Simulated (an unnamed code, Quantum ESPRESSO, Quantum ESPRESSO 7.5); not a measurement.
## Work-function anisotropy of Ta

Which face of Ta holds its electrons most tightly, and does packing explain the order?

Method: plane-wave DFT, PBE, GBRV ultrasoft pseudopotentials (geometry and cross-check by the unnamed code with PAW datasets; geometry under PBE), in Quantum ESPRESSO 7.5.

**What experiment says.**

For Ta (clean single-crystal faces), “Anisotropic work function of elemental crystals” (2019, arxiv:1902.07811) quotes earlier work: work function of (110) (clean (110) face) 4.74 eV; work function of (100) (clean (100) face) 4.1 eV; work function of (111) (clean (111) face) 3.5 eV.

### 1. Starting point

The cell holds 7 atoms: 7 Ta. Cell: a = 2.867 Å, b = 2.867 Å, c = 30.043 Å, α = 90.0°, β = 90.0°, γ = 70.5°. It derives from Ta. Vacuum lies along c.

### 2. Relaxation with the unnamed code of (110)

A relaxation in the unnamed code fixes the structure of this slab for the runs on it.

Contents of input.yaml:

```yaml
crystal:
  lattice:
    - [2.3405234457, -1.655, 0.0]
    - [2.3405234457, 1.655, 0.0]
    - [0.0, 0.0, 30.0431406744]
  atoms:
    - { symbol: Ta, position: [0.0, 0.0, 0.2662837447] }
    - { symbol: Ta, position: [0.5, 0.5, 0.3441891631] }
    - { symbol: Ta, position: [0.0, 0.0, 0.4220945816] }
    - { symbol: Ta, position: [0.5, 0.5, 0.5] }
    - { symbol: Ta, position: [0.0, 0.0, 0.5779054184] }
    - { symbol: Ta, position: [0.5, 0.5, 0.6558108369] }
    - { symbol: Ta, position: [0.0, 0.0, 0.7337162553] }
kpoints:
  mp_grid: { grid: [12, 12, 1] }
hamiltonian:
  xc: pbe
scf:
  occupations: { method: fermi_dirac, width: 0.1 }
  convergence: { dr2_threshold: 1.0e-08 }
efield:
  axis: 3
  dipole_correction: true
  ramp_position: 0.97
  ramp_width: 0.04
relax:
  f_tol: 0.01
  constraints: [{ sites: [2, 3, 4] }]
output:
  write_potential: true
  write_density: true
  volumetric_format: npy
```

On the command line:

```console
dft run input.yaml --threads 4 --pin off --max-ram 8192MiB --backend cpu --events-out ev --progress --plain --runs-dir out
```

Numbers of over 12 decimals in the logs are rounded to 6 here.

The log of the run:

```text
Engine: dft, aarch64-unknown-linux-gnu
Pseudopotentials: kind: paw
Pseudopotential: Ta, paw, valence charge 13, recommended cutoff 420 eV (normal), Ta.paw
Functional definition: PBE
  parameter kappa = 0.804
  parameter beta = 0.066725
  exchange = pbe_x(kappa = kappa, mu = beta*pi^2/3)
  correlation = pbe_c(beta = beta)
Crystal: 7 atoms, lattice volume = 232.748 Å³
Basis set: ecut = 420 eV, 4571 PW (Γ), exchange–correlation on 40×40×432 points (8 copies of the dense FFT grid, shifted against one another)
Bands: 55, of which v1, the nominal top of the filled ones, is band 46 counted from 1 (45 counted from 0)
Symmetry: 4 space group operations
k-points: 43 of 144
Non-local potential: Ta, projectors of the file, l = 0: 3, l = 1: 2, l = 2: 2, l = 3: 1
PAW form: soft (Blöchl's): semilocal exchange-correlation on the pseudo side does not see the compensation charge
PAW one-centre angular grid: Ta, 590 points (default); XC on 64 Gauss nodes
Initial density: superposition of atomic densities (neutral atoms: chi_scale 0, normalization atom), corrected by the library's trained network
Initial wavefunctions: pseudopotential atomic-orbital guess
Functional: x = pbe(κ = 0.804, μ = 0.219515), c = pbe(β = 0.066725)
SCF iter   1: F=—  HF=-69523.777441 eV  |F-HF|=—  |Δ(HF+E_count)|=         —  Δρ=1.17e-2  dr2=1.89e1  ethr=1.77e-3  p=-0.001 e·Å  D=-4.60e-4 V/Å  ΔV_dip=0.01 eV  dr2_dipole=4.46e-3  V_vac-E_F(+/−)=5.17/5.15 eV  ⟨swp⟩=8.1  Hψ=10828  notcnv=0
efield: sawtooth ramp at fractional position 0.9700 (set: `efield.ramp_position`, or a place that a band, a saddle search or an elastic batch's reference lends), width 0.0400; the density the first Hamiltonian is built on has a dipole p = -0.001 e·Å; the dipole correction subtracts the counter field D = -4.60e-4 V/Å, which shifts the + side's vacuum level by +0.01 eV against the − side's; the planar-averaged density in the ramp window peaks in size at 3.0e-5 e/Å³
preconditioner: auto → LDOS  [metal: Δε(μ)=0.026 eV  Ē_g=3.943 eV  σ=0.100 eV  W_gap=0.06  n_scr=26 (ndim 8)  ℏωp=14.4 eV  f_vac=0.399  D(μ)=8.68/eV (n_scr^D=68)  β→1.0]
SCF iter   2: F=—  HF=-69523.566936 eV  |F-HF|=—  |Δ(HF+E_count)|=   2.11e-1  Δρ=1.95e-3  dr2=4.94e-2  ethr=1.77e-3  p=-0.000 e·Å  D=-3.02e-5 V/Å  ΔV_dip=0.00 eV  dr2_dipole=4.20e-6  V_vac-E_F(+/−)=4.80/4.80 eV  ⟨swp⟩=3.3  Hψ=3034  notcnv=0  defer=2
SCF iter   3: F=—  HF=-69523.568427 eV  |F-HF|=—  |Δ(HF+E_count)|=   1.49e-3  Δρ=4.80e-4  dr2=4.09e-3  ethr=5.43e-5  p=-0.000 e·Å  D=-8.68e-6 V/Å  ΔV_dip=0.00 eV  dr2_dipole=4.18e-9  V_vac-E_F(+/−)=4.80/4.80 eV  ⟨swp⟩=2.2  Hψ=3049  notcnv=0  defer=4
SCF iter   4: F=—  HF=-69523.568457 eV  |F-HF|=—  |Δ(HF+E_count)|=   3.06e-5  Δρ=1.08e-4  dr2=3.85e-5  ethr=4.49e-6  p=0.000 e·Å  D=1.11e-6 V/Å  ΔV_dip=-0.00 eV  dr2_dipole=7.36e-7  V_vac-E_F(+/−)=4.79/4.79 eV  ⟨swp⟩=2.0  Hψ=3011  notcnv=0  defer=4
SCF iter   5: F=—  HF=-69523.568455 eV  |F-HF|=—  |Δ(HF+E_count)|=   2.34e-6  Δρ=4.22e-5  dr2=1.03e-5  ethr=4.23e-8  p=-0.000 e·Å  D=-2.48e-6 V/Å  ΔV_dip=0.00 eV  dr2_dipole=5.06e-9  V_vac-E_F(+/−)=4.79/4.79 eV  ⟨swp⟩=3.0  Hψ=4765  notcnv=0  defer=4
SCF iter   6: F=—  HF=-69523.568459 eV  |F-HF|=—  |Δ(HF+E_count)|=   3.92e-6  Δρ=1.36e-5  dr2=4.76e-7  ethr=1.14e-8  p=0.000 e·Å  D=3.16e-7 V/Å  ΔV_dip=-0.00 eV  dr2_dipole=5.70e-9  V_vac-E_F(+/−)=4.79/4.79 eV  ⟨swp⟩=2.3  Hψ=4008  notcnv=0  defer=4
SCF iter   7: F=—  HF=-69523.568426 eV  |F-HF|=—  |Δ(HF+E_count)|=   3.27e-5  Δρ=4.06e-6  dr2=5.61e-8  ethr=5.23e-10  p=0.000 e·Å  D=8.31e-7 V/Å  ΔV_dip=-0.00 eV  dr2_dipole=1.17e-12  V_vac-E_F(+/−)=4.79/4.79 eV  ⟨swp⟩=2.7  Hψ=4340  notcnv=0  defer=3
SCF iter   8: F=-69523.568426 eV  HF=-69523.568426 eV  |F-HF|=6.59e-9  |Δ(HF+E_count)|=   4.04e-8  Δρ=1.24e-6  dr2=2.80e-9  ethr=1.10e-11  p=0.000 e·Å  D=1.24e-6 V/Å  ΔV_dip=-0.00 eV  dr2_dipole=4.41e-11  V_vac-E_F(+/−)=4.79/4.79 eV  ⟨swp⟩=11.6  Hψ=18441  notcnv=0
SCF 1 converged in 8 iterations: F = -69523.568426 eV  dr2 = 2.80e-9
  greatest PAW one-centre occupation: 0.999 electrons in one spin orbital (limit 2), on the Ta atom at site 3 (counted from 0), in its partial waves of l = 0
relax step   1: F+E_penalty+E_count = -69523.56842632 eV  Δ(F+E_penalty+E_count) = +0.000e0 eV  max|allowed force component| = 4.196e-1 eV/Å  Δτ_max = 0.0000 Å  (8 SCF iters, accepted)
Initial density: handed on by an earlier stage of this run
Initial wavefunctions: those handed on with the density
iter 1 solved again at ethr=2.57e-3 eV; its pass at ethr=3.10e-3 eV (dr2=2.34e0 eV) is discarded
SCF iter   1: F=—  HF=-69523.703183 eV  |F-HF|=—  |Δ(HF+E_count)|=         —  Δρ=1.32e-2  dr2=2.23e0  ethr=2.57e-3  p=-0.000 e·Å  D=-3.55e-6 V/Å  ΔV_dip=0.00 eV  dr2_dipole=5.35e-7  V_vac-E_F(+/−)=4.82/4.82 eV  ⟨swp⟩=1.0  Hψ=8985  notcnv=0  defer=4
efield: sawtooth ramp at fractional position 0.9700 (set: `efield.ramp_position`, or a place that a band, a saddle search or an elastic batch's reference lends), width 0.0400; the density the first Hamiltonian is built on has a dipole p = -0.000 e·Å; the dipole correction subtracts the counter field D = -3.55e-6 V/Å, which shifts the + side's vacuum level by +0.00 eV against the − side's; the planar-averaged density in the ramp window peaks in size at 8.6e-6 e/Å³
preconditioner: auto → LDOS  [metal: Δε(μ)=0.024 eV  Ē_g=4.056 eV  σ=0.100 eV  W_gap=0.06  n_scr=26 (ndim 8)  ℏωp=14.4 eV  f_vac=0.415  D(μ)=9.32/eV (n_scr^D=78)  β→1.0]
SCF iter   2: F=—  HF=-69523.572351 eV  |F-HF|=—  |Δ(HF+E_count)|=   1.31e-1  Δρ=8.19e-3  dr2=6.04e-1  ethr=2.45e-3  p=0.000 e·Å  D=8.71e-5 V/Å  ΔV_dip=-0.00 eV  dr2_dipole=1.57e-4  V_vac-E_F(+/−)=4.47/4.47 eV  ⟨swp⟩=3.7  Hψ=3922  notcnv=0  defer=4
SCF iter   3: F=—  HF=-69523.495702 eV  |F-HF|=—  |Δ(HF+E_count)|=   7.66e-2  Δρ=2.32e-3  dr2=5.44e-2  ethr=6.63e-4  p=0.000 e·Å  D=5.99e-5 V/Å  ΔV_dip=-0.00 eV  dr2_dipole=5.84e-5  V_vac-E_F(+/−)=4.64/4.65 eV  ⟨swp⟩=3.7  Hψ=5243  notcnv=0  defer=11
SCF iter   4: F=—  HF=-69523.489122 eV  |F-HF|=—  |Δ(HF+E_count)|=   6.58e-3  Δρ=5.74e-4  dr2=1.48e-3  ethr=5.98e-5  p=0.000 e·Å  D=1.75e-5 V/Å  ΔV_dip=-0.00 eV  dr2_dipole=1.54e-6  V_vac-E_F(+/−)=4.63/4.63 eV  ⟨swp⟩=2.3  Hψ=3525  notcnv=0  defer=11
SCF iter   5: F=—  HF=-69523.489544 eV  |F-HF|=—  |Δ(HF+E_count)|=   4.22e-4  Δρ=1.77e-4  dr2=1.16e-4  ethr=1.63e-6  p=0.000 e·Å  D=4.42e-7 V/Å  ΔV_dip=-0.00 eV  dr2_dipole=2.87e-9  V_vac-E_F(+/−)=4.63/4.63 eV  ⟨swp⟩=2.2  Hψ=3559  notcnv=0  defer=11
[...]
SCF iter   4: F=—  HF=-69523.606409 eV  |F-HF|=—  |Δ(HF+E_count)|=   3.56e-3  Δρ=4.04e-4  dr2=2.20e-3  ethr=3.72e-5  p=0.000 e·Å  D=5.12e-6 V/Å  ΔV_dip=-0.00 eV  dr2_dipole=1.35e-9  V_vac-E_F(+/−)=4.74/4.74 eV  ⟨swp⟩=2.0  Hψ=3120  notcnv=0  defer=8
SCF iter   5: F=—  HF=-69523.606353 eV  |F-HF|=—  |Δ(HF+E_count)|=   5.56e-5  Δρ=1.22e-4  dr2=7.73e-5  ethr=2.42e-6  p=0.000 e·Å  D=9.49e-8 V/Å  ΔV_dip=-0.00 eV  dr2_dipole=3.42e-9  V_vac-E_F(+/−)=4.74/4.74 eV  ⟨swp⟩=2.0  Hψ=3123  notcnv=0  defer=8
SCF iter   6: F=—  HF=-69523.606364 eV  |F-HF|=—  |Δ(HF+E_count)|=   1.05e-5  Δρ=4.28e-5  dr2=4.55e-6  ethr=8.50e-8  p=0.000 e·Å  D=5.99e-8 V/Å  ΔV_dip=-0.00 eV  dr2_dipole=1.87e-8  V_vac-E_F(+/−)=4.74/4.74 eV  ⟨swp⟩=2.4  Hψ=4036  notcnv=0  defer=8
SCF iter   7: F=—  HF=-69523.606328 eV  |F-HF|=—  |Δ(HF+E_count)|=   3.54e-5  Δρ=1.51e-5  dr2=1.32e-6  ethr=5.00e-9  p=-0.000 e·Å  D=-1.20e-7 V/Å  ΔV_dip=0.00 eV  dr2_dipole=1.14e-9  V_vac-E_F(+/−)=4.74/4.74 eV  ⟨swp⟩=2.8  Hψ=4571  notcnv=0  defer=8
SCF iter   8: F=—  HF=-69523.606328 eV  |F-HF|=—  |Δ(HF+E_count)|=   1.04e-7  Δρ=4.10e-6  dr2=1.61e-7  ethr=1.45e-9  p=-0.000 e·Å  D=-1.91e-8 V/Å  ΔV_dip=0.00 eV  dr2_dipole=2.80e-10  V_vac-E_F(+/−)=4.74/4.74 eV  ⟨swp⟩=2.6  Hψ=3858  notcnv=0  defer=8
SCF iter   9: F=-69523.606328 eV  HF=-69523.606328 eV  |F-HF|=6.07e-9  |Δ(HF+E_count)|=   6.64e-8  Δρ=1.05e-6  dr2=3.02e-9  ethr=1.10e-11  p=0.000 e·Å  D=2.67e-8 V/Å  ΔV_dip=-0.00 eV  dr2_dipole=5.70e-12  V_vac-E_F(+/−)=4.74/4.74 eV  ⟨swp⟩=9.9  Hψ=18941  notcnv=0
SCF 3 converged in 9 iterations: F = -69523.606328 eV  dr2 = 3.02e-9
relax step   3: F+E_penalty+E_count = -69523.60632836 eV  Δ(F+E_penalty+E_count) = -3.790e-2 eV  max|allowed force component| = 3.390e-2 eV/Å  Δτ_max = 0.0720 Å  (9 SCF iters, accepted)
SCF iter   1: F=—  HF=-69523.606653 eV  |F-HF|=—  |Δ(HF+E_count)|=         —  Δρ=3.69e-4  dr2=6.35e-3  ethr=1.77e-5  p=0.000 e·Å  D=2.22e-7 V/Å  ΔV_dip=-0.00 eV  dr2_dipole=6.65e-10  V_vac-E_F(+/−)=4.74/4.74 eV  ⟨swp⟩=2.0  Hψ=3421  notcnv=0  defer=8
efield: sawtooth ramp at fractional position 0.9700 (set: `efield.ramp_position`, or a place that a band, a saddle search or an elastic batch's reference lends), width 0.0400; the density the first Hamiltonian is built on has a dipole p = 0.000 e·Å; the dipole correction subtracts the counter field D = 2.22e-7 V/Å, which shifts the + side's vacuum level by -0.00 eV against the − side's; the planar-averaged density in the ramp window peaks in size at 3.5e-6 e/Å³
preconditioner: auto → LDOS  [metal: Δε(μ)=0.015 eV  Ē_g=3.939 eV  σ=0.100 eV  W_gap=0.04  n_scr=26 (ndim 8)  ℏωp=14.4 eV  f_vac=0.403  D(μ)=9.74/eV (n_scr^D=96)  β→1.0]
SCF iter   2: F=—  HF=-69523.606522 eV  |F-HF|=—  |Δ(HF+E_count)|=   1.31e-4  Δρ=1.72e-4  dr2=1.99e-4  ethr=6.98e-6  p=0.000 e·Å  D=1.34e-6 V/Å  ΔV_dip=-0.00 eV  dr2_dipole=5.32e-8  V_vac-E_F(+/−)=4.74/4.74 eV  ⟨swp⟩=1.2  Hψ=2762  notcnv=0  defer=7
SCF iter   3: F=—  HF=-69523.606507 eV  |F-HF|=—  |Δ(HF+E_count)|=   1.42e-5  Δρ=9.48e-5  dr2=8.10e-5  ethr=2.19e-7  p=0.000 e·Å  D=4.98e-7 V/Å  ΔV_dip=-0.00 eV  dr2_dipole=2.19e-9  V_vac-E_F(+/−)=4.74/4.74 eV  ⟨swp⟩=2.7  Hψ=4222  notcnv=0  defer=7
SCF iter   4: F=—  HF=-69523.606487 eV  |F-HF|=—  |Δ(HF+E_count)|=   2.04e-5  Δρ=1.38e-5  dr2=4.34e-7  ethr=8.90e-8  p=0.000 e·Å  D=3.90e-7 V/Å  ΔV_dip=-0.00 eV  dr2_dipole=4.94e-10  V_vac-E_F(+/−)=4.74/4.74 eV  ⟨swp⟩=2.4  Hψ=4030  notcnv=0  defer=7
SCF iter   5: F=—  HF=-69523.606450 eV  |F-HF|=—  |Δ(HF+E_count)|=   3.68e-5  Δρ=2.80e-6  dr2=7.77e-8  ethr=4.76e-10  p=0.000 e·Å  D=2.39e-7 V/Å  ΔV_dip=-0.00 eV  dr2_dipole=2.51e-11  V_vac-E_F(+/−)=4.74/4.74 eV  ⟨swp⟩=2.9  Hψ=4263  notcnv=0  defer=7
SCF iter   6: F=-69523.606450 eV  HF=-69523.606450 eV  |F-HF|=1.09e-9  |Δ(HF+E_count)|=   2.16e-8  Δρ=8.43e-7  dr2=3.61e-9  ethr=1.10e-11  p=0.000 e·Å  D=2.13e-7 V/Å  ΔV_dip=-0.00 eV  dr2_dipole=3.00e-12  V_vac-E_F(+/−)=4.74/4.74 eV  ⟨swp⟩=9.4  Hψ=18730  notcnv=0
SCF 4 converged in 6 iterations: F = -69523.606450 eV  dr2 = 3.61e-9
relax step   4: F+E_penalty+E_count = -69523.60645029 eV  Δ(F+E_penalty+E_count) = -1.219e-4 eV  max|allowed force component| = 6.723e-3 eV/Å  Δτ_max = 0.0045 Å  (6 SCF iters, accepted)
NSCF: frozen V_eff on 43 k-points
the band table was solved once a step of the walk had ended and its energy, with any forces and stress, was formed, with the checks that follow a solve (11388 applications of the Hamiltonian). They found nothing against the state; the energy, forces and stress were not computed again (output.eigenvalues in the input reference)
WARN: The output density's exchange-correlation potential varies sharply where the density is thin. Do not read a vacuum level from v_tot or v_xc, or from such a field of the output density. On a cell that repeats whose density bears no net charge and no dipole along the vacuum's axis use v_es (v_loc + v_h of the components); under efield.dipole_correction with no amplitude use v_es + v_field, which holds any externa [...]
SCF converged after 6 iterations
Free energy (F): -69523.606450 eV
Harris-Foulkes:  -69523.606450 eV  (|F-HF|=1.09e-9)
Internal energy: -69523.286464 eV  (E = F + TS)
E sigma→0 (E₀):  -69523.446457 eV
Entropy (-TS):   -0.319986 eV (-45.712 meV/atom)
Fermi energy:    8.086556 eV
Dipole field:    D = -0.000002 V/Å  (p = -0.000003 e·Å, saw-weighted, corrected)
Work function:   Φ+ = 4.7389 eV   Φ− = 4.7388 eV
Levels:          The Fermi level and band energies are counted from a zero that moves with the ramp; work functions are not
--- Per-component energies (eV) ---
  E_band       = -1690.993004
  E_kinetic    = 2556.830164
  E_local      = -106805.935339  (includes V_loc(G=0)·N_el)
  E_nonlocal   = 104.528725
  E_hartree    = 52333.800101
  E_xc         = -1525.871735
  E_vxc        = -1423.867972  (∫ρ·V_xc dr)
  E_paw        = -58776.068653  (= ΣΔE_a)
  E_vpaw       = -790.162505  (= ΣTr[D̂ρ^β])
  E_aug_tail   = 0.000981  (compensation charges beyond the density's cutoff)
  E_efield     = 0.000000  (sawtooth field / dipole correction)
  E_vefield    = 0.000053  (∫n·V_field dr)
  E_ewald      = 42589.429292
  E_smearing   = -0.319986  (= −TS)
  E_closure    = -0.000000  (closes the sum)
  Σ components = -69523.606450   (vs F -69523.606450, Δ=0.00e0)
--- Forces (eV/Å), atoms counted from 1 ---
  atom   1  Ta     0.00000000     0.00000000     0.00101450
  atom   2  Ta     0.00000000     0.00000000    -0.00672310
  atom   3  Ta     0.00000000     0.00000000    -0.05912048
  atom   4  Ta     0.00000000     0.00000000     0.00000027
  atom   5  Ta     0.00000000     0.00000000     0.05911963
  atom   6  Ta     0.00000000     0.00000000     0.00672105
  atom   7  Ta     0.00000000     0.00000000    -0.00101160
  max |Σ_I F_I| component: 2.76e-7 eV/Å
--- Band table (eV; the first three rows and the last of 43) ---
  k-point 0: bands = [... 42 lower, 8.2611, 8.2809, 8.3775, 8.6310, 8.6939, 8.7159, 8.9220, 9.0599, ... 5 higher]
  k-point 1: bands = [... 42 lower, 8.0510, 8.1370, 8.3399, 8.5053, 8.5524, 8.7349, 8.9098, 8.9724, ... 5 higher]
  k-point 2: bands = [... 42 lower, 7.7460, 7.9218, 8.0021, 8.1556, 8.2870, 8.3404, 8.4378, 9.3152, ... 5 higher]
  k-point 42: bands = [... 42 lower, 7.9443, 8.6118, 9.2383, 9.8440, 10.0508, 10.0642, 10.2974, 10.6712, ... 5 higher]
--- Relaxed structure (4 steps of the walk, 3 accepted, 0 SCFs on fresh bases) ---
  F+E_penalty+E_count = -69523.60645029 eV   max|allowed force component| = 6.723e-3 eV/Å
  atoms:
    - { symbol: Ta, position: [0.0, 0.0, 0.268680] }
    - { symbol: Ta, position: [0.5, 0.5, 0.343680] }
    - { symbol: Ta, position: [0.0, 0.0, 0.422095] }
    - { symbol: Ta, position: [0.5, 0.5, 0.500000] }
    - { symbol: Ta, position: [0.0, 0.0, 0.577905] }
    - { symbol: Ta, position: [0.5, 0.5, 0.656320] }
    - { symbol: Ta, position: [0.0, 0.0, 0.731320] }
```

The job ended after 44 s (4 threads of Arm Neoverse V2, shared host; peak memory 0.78 GiB; 2.9 min of CPU time).

The steps of the relaxation:

| step | energy less that of the first step (eV) | largest force component (eV/Å) |
| --- | --- | --- |
| 1 | 0.0000 | 0.4196 |
| 2 | 0.0789 | 0.9488 |
| 3 | -0.0379 | 0.0339 |
| 4 | -0.0380 | 0.0067 |

Relaxation step 2 was tried and not accepted.

Forces are held to the 4 operations that the run works with; a distortion that breaks them can't arise in this run.

The atoms that moved most (Å):

```
atom     dx     dy      dz  length
 Ta7  0.000  0.000  -0.072   0.072
 Ta1  0.000  0.000   0.072   0.072
 Ta2  0.000  0.000  -0.015   0.015
 Ta6  0.000  0.000   0.015   0.015
```

The relaxed structure:

```cif
data_structure
_symmetry_space_group_name_H-M 'P 1'
_symmetry_Int_Tables_number 1
_cell_length_a 2.8665
_cell_length_b 2.8665
_cell_length_c 30.0431
_cell_angle_alpha 90.000
_cell_angle_beta 90.000
_cell_angle_gamma 70.529
_cell_volume 232.75
loop_
_atom_site_label
_atom_site_type_symbol
_atom_site_fract_x
_atom_site_fract_y
_atom_site_fract_z
_atom_site_occupancy
Ta1 Ta 0.00000 0.00000 0.26868 1
Ta2 Ta 0.50000 0.50000 0.34368 1
Ta3 Ta 0.00000 0.00000 0.42209 1
Ta4 Ta 0.50000 0.50000 0.50000 1
Ta5 Ta 0.00000 0.00000 0.57791 1
Ta6 Ta 0.50000 0.50000 0.65632 1
Ta7 Ta 0.00000 0.00000 0.73132 1
```

The relaxation lowers the energy by 5 meV an atom. Held were the atoms numbered 3, 4 and 5; the forces quoted are those on the free ones.

Read from the output:

| Property | Result |
| --- | --- |
| free energy | -69523.6065 eV |
| energy at zero smearing | -69523.4465 eV |
| smearing term TS | 0.3200 eV |
| Fermi energy | 8.087 eV |
| symmetry operations | 4 |
| work function of the upper face | 4.739 eV |
| work function of the lower face | 4.739 eV |
| dipole along the normal | -2.50e-6 e·Å |

(Part 1 of 7 ends here.)

[Logs are printed without paths, hosts, clocks, repeated set-up lines and the standing remarks that a program may print on its own settings, such as how far it seeks lower states.]

[Hosts, paths, dates, database ids (printed as entryN), source tags and the programs' standing remarks are cut or masked in the printed files.]

[Maps of the electrostatic potential energy from the unnamed code leave out the sawtooth potential of an applied field or a dipole correction, so their vacuum need not be flat; planar profiles and work functions include it.]
